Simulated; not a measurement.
# hypothetical EuCd2Si2: parallel and opposed starts, part 2 of 2

Wanted: the moments of hypothetical EuCd2Si2 and the energy of each order that was tried.

Plane-wave spin-polarised DFT; first run at PBEsol with U = 6 eV on Eu f; each input names its own settings.

So far: The structure; A first, coarse relaxation; Relaxing the structure. The relaxed cell has a = 4.401, c = 10.957 Å (conventional setting).

In doubt: couplings from runs with rigid moments are approximate, which bears on exchange couplings and what follows from them.

**4. Run 1 (ferro +)**

Level of this step: PBEsol with U = 6 eV on Eu f; plane-wave spin-polarised DFT, collinear, default PAW files, self-consistent single point.

The density is converged from the given moments; the state reached depends on that start.

All moments start parallel, the simplest order.

input.yaml reads:

```yaml
crystal:
  lattice:
    - [-2.20028689, 2.20028689, 5.47844643]
    - [2.20028689, -2.20028689, 5.47844643]
    - [2.20028689, 2.20028689, -5.47844643]
  atoms:
    - { symbol: Eu, position: [0.0, 0.0, 0.0], spin: 7.0 }
    - { symbol: Cd, position: [0.25, 0.75, 0.5] }
    - { symbol: Cd, position: [0.75, 0.25, 0.5] }
    - { symbol: Si, position: [0.60670609, 0.60670609, 0.0] }
    - { symbol: Si, position: [0.39329391, 0.39329391, 0.0] }
magnetization:
  spin_polarized: true
kpoints:
  mp_grid: { grid: [12, 12, 12] }
hamiltonian:
  xc: pbesol
  hubbard: { sites: [{ species: Eu, l: f, u_eff: 6.0 }] }
scf:
  occupations: { method: fermi_dirac, width: 0.05 }
checkpoint:
  write: ground.run
  compress: false
  write_wavefunctions: false
  write_every: 100000
```

On the command line:

```bash
dft run input.yaml --threads 2 --pin off --max-ram 5120MiB --backend cpu --events-out ev --progress --plain --runs-dir out
```

Numbers of over 12 decimals in the logs are rounded to 6 here.

Log:

```text
[...]
Crystal: 5 atoms, lattice volume = 106.090 Å³
Basis set: ecut = 420 eV, 2099 PW (Γ), FFT grids on a1+a3, a2+a3, a3
Bands: 46, of which v1, the nominal top of the filled ones, is band 33 counted from 1 (32 counted from 0)
Symmetry: 16 space group operations
[...]
k-points: 163 of 1728
[...]
SCF iter   1: F=—  HF=-26275.887411 eV  |F-HF|=—  |Δ(HF+E_count)|=         —  Δρ=3.93e-2 (↑3.93e-2 ↓2.77e-2)  dr2=4.33e0  dr2_m=4.78e-1  M=7.067 μB ∫|m|=7.130 μB  β_m=0.30  ethr=3.10e-3  ⟨swp⟩=6.1  Hψ=58187  notcnv=0  defer=100
[...]
SCF iter   1: F=—  HF=-26276.667574 eV  |F-HF|=—  |Δ(HF+E_count)|=         —  Δρ=8.56e-5 (↑8.56e-5 ↓3.70e-5)  dr2=1.36e-5  dr2_m=1.10e-6  M=7.161 μB ∫|m|=7.258 μB  ethr=5.53e-8  ⟨swp⟩=2.3  Hψ=109510  notcnv=0
iteration 1: the SCF starts in the orbital order of the open f shells that the search before it chose, by its bands or by converging an SCF in each of two, with that order's moments; no other order was found more than 0.2 meV higher (one found slightly lower counts as degenerate)
[...]
SCF iter   2: F=—  HF=-26276.667585 eV  |F-HF|=—  |Δ(HF+E_count)|=   1.07e-5  Δρ=1.45e-4 (↑1.45e-4 ↓3.36e-5)  dr2=4.47e-5  dr2_m=3.86e-6  M=7.161 μB ∫|m|=7.258 μB  β_m=0.30  ethr=2.10e-8  ⟨swp⟩=2.3  Hψ=23594  notcnv=0
[...]
SCF iter   6: F=-26276.667571 eV  HF=-26276.667571 eV  |F-HF|=8.32e-9  |Δ(HF+E_count)|=   4.44e-8  Δρ=2.15e-6 (↑2.15e-6 ↓1.80e-6)  dr2=1.71e-8  dr2_m=8.78e-10  M=7.161 μB ∫|m|=7.258 μB  ethr=1.54e-10  ⟨swp⟩=5.0  Hψ=43783  notcnv=0
SCF 1 converged in 6 iterations: F = -26276.667571 eV  dr2 = 1.71e-8
[...]
SCF converged after 14 iterations (8 of them in the search for the orbital order of the open f shells)
Magnetization: 7.1614 μB (36.0807 up, 28.9193 down)
Absolute magnetization: 7.2629 μB (∫|ρ↑−ρ↓|, with the PAW one-centre terms)
[...]
Per-site moments (μB) at R_I (Å): [(6.945856, 1.371181), (0.00116704, 1.114997), (0.00116704, 1.114997), (-0.00790858, 0.964563), (-0.00790858, 0.964563)]
Free energy (F): -26276.667571 eV
[...]
Internal energy: -26276.652287 eV  (E = F + TS)
E sigma→0 (E₀):  -26276.659929 eV
Entropy (-TS):   -0.015284 eV (-3.057 meV/atom)
Fermi energy:    12.580705 eV
[...]
--- Band table (eV; the first three rows and the last of 326) ---
  k-point 0 ↑: bands = [... 29 lower, 10.1733, 10.1733, 10.1967, 10.3168, 10.3168, 11.8935, 12.0430, 12.0430, ... 9 higher]
  k-point 1 ↑: bands = [... 29 lower, 10.1697, 10.1729, 10.1906, 10.2335, 10.3936, 11.1931, 11.5128, 12.9080, ... 9 higher]
  k-point 2 ↑: bands = [... 29 lower, 10.1595, 10.1772, 10.1924, 10.2068, 10.4332, 10.5846, 10.7950, 13.9996, ... 9 higher]
  k-point 162 ↓: bands = [... 29 lower, 13.2053, 13.6406, 13.6406, 15.3881, 15.3881, 15.7787, 16.0115, 16.2271, ... 9 higher]
Occupation matrices written to <dir>
```

Elapsed: 93 s, on 2 threads of Arm Neoverse V2, shared host; peak memory 1.4 GiB; 2.9 min of CPU time.

Site moment by atom:

```
atom  site moment (μB)
 Eu1              6.95
 Cd2              0.00
 Cd3              0.00
 Si4             -0.01
 Si5             -0.01
```

The run ends ferromagnetic, with moments up to 6.95 μB.

**5. Run 2 (antiferro q=(0,1/2,0) +−)**

Wavevectors q are in fractions of the reciprocal vectors of the first cell as typed.

Opposed moments come next; the k mesh has the same density, so that energies compare.

This order needs a doubled cell of 10 atoms.

input.yaml, the sections that differ from step 4:

```yaml
crystal:
  lattice:
    - [-2.20028689, 2.20028689, 5.47844643]
    - [4.40057378, -4.40057378, 10.95689286]
    - [2.20028689, 2.20028689, -5.47844643]
  atoms:
    - { symbol: Eu, position: [0.0, 0.0, 0.0], spin: 7.0 }
    - { symbol: Eu, position: [0.0, 0.5, 0.0], spin: -7.0 }
    - { symbol: Cd, position: [0.25, 0.375, 0.5] }
    - { symbol: Cd, position: [0.25, 0.875, 0.5] }
    - { symbol: Cd, position: [0.75, 0.125, 0.5] }
    - { symbol: Cd, position: [0.75, 0.625, 0.5] }
    - { symbol: Si, position: [0.60670609, 0.303353045, 0.0] }
    - { symbol: Si, position: [0.60670609, 0.803353045, 0.0] }
    - { symbol: Si, position: [0.39329391, 0.196646955, 0.0] }
    - { symbol: Si, position: [0.39329391, 0.696646955, 0.0] }
kpoints:
  mp_grid: { grid: [12, 6, 12] }
# magnetization, hamiltonian, scf, checkpoint: as in step 4
```

Log:

```text
[...]
Crystal: 10 atoms, lattice volume = 212.181 Å³
Basis set: ecut = 420 eV, 4167 PW (Γ), FFT grids on a1+a3, a2+2a3, a3
Bands: 87, of which v1, the nominal top of the filled ones, is band 65 counted from 1 (64 counted from 0)
Symmetry: 4 space group operations
[...]
k-points: 242 of 864
[...]
Starting moments: Σ|m| = 14 μB on 2 of 10 sites
Starting magnetic order: antiferromagnet; a translation exchanges its spin sublattices: spin-degenerate at every k-point
[...]
SCF iter   1: F=—  HF=-52552.817272 eV  |F-HF|=—  |Δ(HF+E_count)|=         —  Δρ=1.77e-1 (↑1.77e-1 ↓1.77e-1)  dr2=1.70e1  dr2_m=5.89e1  M=0.000 μB ∫|m|=15.262 μB  β_m=1.00  ethr=3.10e-3  ⟨swp⟩=6.7  Hψ=76300  notcnv=0  defer=601
[...]
SCF iter  15: F=-52553.327584 eV  HF=-52553.327584 eV  |F-HF|=4.15e-10  |Δ(HF+E_count)|=  1.02e-10  Δρ=3.16e-7 (↑3.16e-7 ↓3.16e-7)  dr2=8.71e-10  dr2_m=6.72e-11  M=0.000 μB ∫|m|=14.381 μB  ethr=3.51e-12  ⟨swp⟩=1.6  Hψ=50557  notcnv=0
SCF 1 converged in 15 iterations: F = -52553.327584 eV  dr2 = 8.71e-10
[...]
SCF converged after 15 iterations
an eigenvalue changed by more than its tolerance at an iteration that met the thresholds in force, so the SCF went on 2 times: the last check was not made
the last check of whether an eigenvalue changes by more than its tolerance under the output density was not made (no_room)
Magnetization: 0.0000 μB (65.0000 up, 65.0000 down)
Absolute magnetization: 14.3888 μB (∫|ρ↑−ρ↓|, with the PAW one-centre terms)
[...]
Per-site moments (μB) at R_I (Å): [(6.935677, 1.371181), (-6.935677, 1.371181), (-0.000268467, 1.114997), (0.000268467, 1.114997), (0.000268467, 1.114997), (-0.000268467, 1.114997), (-0.00167191, 0.964563), (0.00167191, 0.964563), (0.00167191, 0.964563), (-0.00167191, 0.964563)]
Free energy (F): -52553.327584 eV
[...]
Internal energy: -52553.293702 eV  (E = F + TS)
E sigma→0 (E₀):  -52553.310643 eV
Entropy (-TS):   -0.033882 eV (-3.388 meV/atom)
Fermi energy:    12.588390 eV
[...]
Occupation matrices written to <dir>
```

Run time: 4.1 min. Hardware: 2 threads; peak memory 4.8 GiB; 7.9 min of CPU time.

Site moment by atom:

```
atom  site moment (μB)
 Eu1              6.94
 Eu2             -6.94
 Cd3              0.00
 Cd4              0.00
 Cd5              0.00
 Cd6              0.00
 Si7              0.00
 Si8              0.00
 Si9              0.00
Si10              0.00
```

The run ends antiferromagnetic, with moments up to 6.94 μB, 0.756 meV an atom above the first run in free energy.

**6. Start 3: antiferro q=(0,0,1/2) +−**

The cell is doubled to 10 atoms to hold this order.

This run holds the same structure in another cell (b 12.601 → 6.300 Å, c 6.300 → 12.601 Å).

input.yaml, the sections that differ from step 5:

```yaml
crystal:
  lattice:
    - [-2.20028689, 2.20028689, 5.47844643]
    - [2.20028689, -2.20028689, 5.47844643]
    - [4.40057378, 4.40057378, -10.95689286]
  atoms:
    - { symbol: Eu, position: [0.0, 0.0, 0.0], spin: 7.0 }
    - { symbol: Eu, position: [0.0, 0.0, 0.5], spin: -7.0 }
    - { symbol: Cd, position: [0.25, 0.75, 0.25] }
    - { symbol: Cd, position: [0.25, 0.75, 0.75] }
    - { symbol: Cd, position: [0.75, 0.25, 0.25] }
    - { symbol: Cd, position: [0.75, 0.25, 0.75] }
    - { symbol: Si, position: [0.60670609, 0.60670609, 0.0] }
    - { symbol: Si, position: [0.60670609, 0.60670609, 0.5] }
    - { symbol: Si, position: [0.39329391, 0.39329391, 0.0] }
    - { symbol: Si, position: [0.39329391, 0.39329391, 0.5] }
kpoints:
  mp_grid: { grid: [12, 12, 6] }
# magnetization, hamiltonian, scf, checkpoint: as in step 5
```

Log:

```text
Eu: projections on atomic orbitals take those of the free atom [Kr 4d10] 4f7 5s2 5p6 5d0 6s2, of charge +0.00 (hamiltonian.pseudopotentials.projection_atoms); the dataset's partial waves leave at most 1.0e-3 of an orbital's norm unspanned inside its sphere
Cd: projections on atomic orbitals take those of the free atom [Ar 3d10] 4s2 4p6 4d10 5s2, of charge +0.00 (hamiltonian.pseudopotentials.projection_atoms); the dataset's partial waves leave at most 1.3e-5 of an orbital's norm unspanned inside its sphere
[...]
SCF iter   7: F=—  HF=-52553.321861 eV  |F-HF|=—  |Δ(HF+E_count)|=   3.83e-4  Δρ=2.51e-4 (↑2.51e-4 ↓2.50e-4)  dr2=5.06e-4  dr2_m=3.76e-5  M=-0.000 μB ∫|m|=14.331 μB  β_m=0.94  ethr=3.67e-6  ⟨swp⟩=2.1  Hψ=48810  notcnv=0  defer=2
SCF iter   8: F=—  HF=-52553.321892 eV  |F-HF|=—  |Δ(HF+E_count)|=   3.14e-5  Δρ=1.06e-4 (↑1.06e-4 ↓1.03e-4)  dr2=5.20e-5  dr2_m=7.69e-6  M=0.000 μB ∫|m|=14.333 μB  β_m=0.97  ethr=3.89e-7  ⟨swp⟩=2.0  Hψ=45994  notcnv=0  defer=2
Initial density: handed on by an earlier stage of this run
```

Elapsed: 4.5 min, on 2 threads; peak memory 4.1 GiB.

Residual by cycle:

cycle, log10 residual and a bar from the least value:
```
        1        0.9 ##############################
        2        0.6 ############################
        3        0.0 #########################
        4       -1.1 ###################
        5       -1.8 ##############
        6       -2.3 ###########
        7       -3.3 ######
        8       -4.3
```

The run was cut off at its time limit.

After 8 cycles the residual stands at 5.2e-5.

**7. Start 4: antiferro q=(1/2,1/2,1/2) +−**

This order needs a doubled cell of 10 atoms.

This run holds the same structure in another cell (a 6.300 → 12.601 Å, b 12.601 → 10.957 Å, c 6.300 → 4.401 Å, α 139.1 → 90.0°, β 139.1 → 69.6°, γ 59.2 → 29.6°).

input.yaml, the sections that differ from step 6:

```yaml
crystal:
  lattice:
    - [-4.40057378, 4.40057378, 10.95689286]
    - [0.0, 0.0, 10.95689286]
    - [0.0, 4.40057378, 0.0]
  atoms:
    - { symbol: Eu, position: [0.0, 0.0, 0.0], spin: 7.0 }
    - { symbol: Eu, position: [0.5, 0.0, 0.0], spin: -7.0 }
    - { symbol: Cd, position: [0.5, 0.75, 0.5] }
    - { symbol: Cd, position: [0.0, 0.75, 0.5] }
    - { symbol: Cd, position: [0.0, 0.25, 0.5] }
    - { symbol: Cd, position: [0.5, 0.25, 0.5] }
    - { symbol: Si, position: [0.0, 0.60670609, 0.0] }
    - { symbol: Si, position: [0.5, 0.60670609, 0.0] }
    - { symbol: Si, position: [0.0, 0.39329391, 0.0] }
    - { symbol: Si, position: [0.5, 0.39329391, 0.0] }
kpoints:
  mp_grid: { grid: [6, 12, 12] }
# magnetization, hamiltonian, scf, checkpoint: as in step 6
```

Log:

```text
Eu: projections on atomic orbitals take those of the free atom [Kr 4d10] 4f7 5s2 5p6 5d0 6s2, of charge +0.00 (hamiltonian.pseudopotentials.projection_atoms); the dataset's partial waves leave at most 1.0e-3 of an orbital's norm unspanned inside its sphere
Cd: projections on atomic orbitals take those of the free atom [Ar 3d10] 4s2 4p6 4d10 5s2, of charge +0.00 (hamiltonian.pseudopotentials.projection_atoms); the dataset's partial waves leave at most 1.3e-5 of an orbital's norm unspanned inside its sphere
[...]
SCF iter   3: F=—  HF=-52553.331804 eV  |F-HF|=—  |Δ(HF+E_count)|=   1.48e-5  Δρ=3.32e-5 (↑2.69e-5 ↓3.32e-5)  dr2=2.48e-5  dr2_m=1.99e-7  M=0.000 μB ∫|m|=14.477 μB  β_m=0.35  ethr=1.92e-8  ⟨swp⟩=2.0  Hψ=26922  notcnv=0
SCF iter   4: F=—  HF=-52553.331800 eV  |F-HF|=—  |Δ(HF+E_count)|=   3.43e-6  Δρ=1.53e-5 (↑1.53e-5 ↓1.46e-5)  dr2=1.11e-5  dr2_m=1.05e-8  M=0.000 μB ∫|m|=14.477 μB  β_m=0.67  ethr=1.91e-8  ⟨swp⟩=1.5  Hψ=17929  notcnv=0
SCF iter   5: F=—  HF=-52553.331798 eV  |F-HF|=—  |Δ(HF+E_count)|=   2.90e-6  Δρ=5.51e-6 (↑4.95e-6 ↓5.51e-6)  dr2=3.41e-7  dr2_m=8.49e-9  M=0.000 μB ∫|m|=14.478 μB  β_m=0.84  ethr=8.57e-9  ⟨swp⟩=2.0  Hψ=20458  notcnv=0
```

The job ended after 4.5 min (2 threads; peak memory 2.9 GiB).

The run was cut off at its time limit.

**8. The states side by side**

Lowest of the starts tried; no proof of the ground state. Ranking, by row:

```
             typed order        final state  order kept  energy over the lowest (meV an atom)  energy (meV a magnetic atom)  largest moment (μB)  net moment (μB a cell)  atoms
                 ferro +      ferromagnetic         yes                                     0                             0                6.946                   7.161      5
antiferro q=(0,1/2,0) +-  antiferromagnetic         yes                                 0.756                         3.779                6.936                       0     10
```

**9. Results**

| Quantity | Value |
| --- | --- |
| lowest state found | ferromagnetic (typed ferro +) |
| largest site moment in that state | 6.95 μB |
| net moment a cell in that state | 7.16 μB |
| next state | antiferromagnetic, 3.78 meV a magnetic atom higher |

**Reading.** Of the runs that finished, the ferromagnetic state from the start «ferro +» lies lowest, with moments up to 6.95 μB, 3.8 meV a magnetic atom below the next, an antiferromagnetic state. The moments on Eu change by no more than 1 % between the orders, so they keep their size. A coupling run on the lowest state with moments reads a negative rotation (-0.26 meV a cell at q = (0.00, 0.00, 0.08) of its cell, a point of a coarse mesh), so another order, collinear or not, may lie lower; for orders in the ranking the self-consistent energies outweigh this reading. Not in the ranking, since the run did not finish: «antiferro q=(0,0,1/2) +−» and «antiferro q=(1/2,1/2,1/2) +−». These are free energies at a smearing of 0.05 eV. Over both relaxations the volume changed by +4.4 %. The shortest Eu–Eu distance went from 4.40 to 4.40 Å.

Caveats: Only free energies at a smearing of 0.05 eV are compared; with states at the Fermi level the differences shift at zero width. Only the starts of this study were tried, which is no proof of the ground state: further patterns and wavevectors are not in the ranking. The 4f shell is half filled, so it carries no orbital moment to first order.

[Logs and program files are shortened in this print: banners, set-up blocks, solver, clock and traceback lines can be left out without a mark of their own.]

[Logs are printed without paths, hosts, clocks, repeated set-up lines and the standing remarks that a program may print on its own settings, such as how far it seeks lower states.]

[Hosts, paths, dates, database ids (printed as entryN), source tags and the programs' standing remarks are cut or masked in the printed files.]

[Where a cell is said to come from a database of computed structures, the database is the Materials Project.]
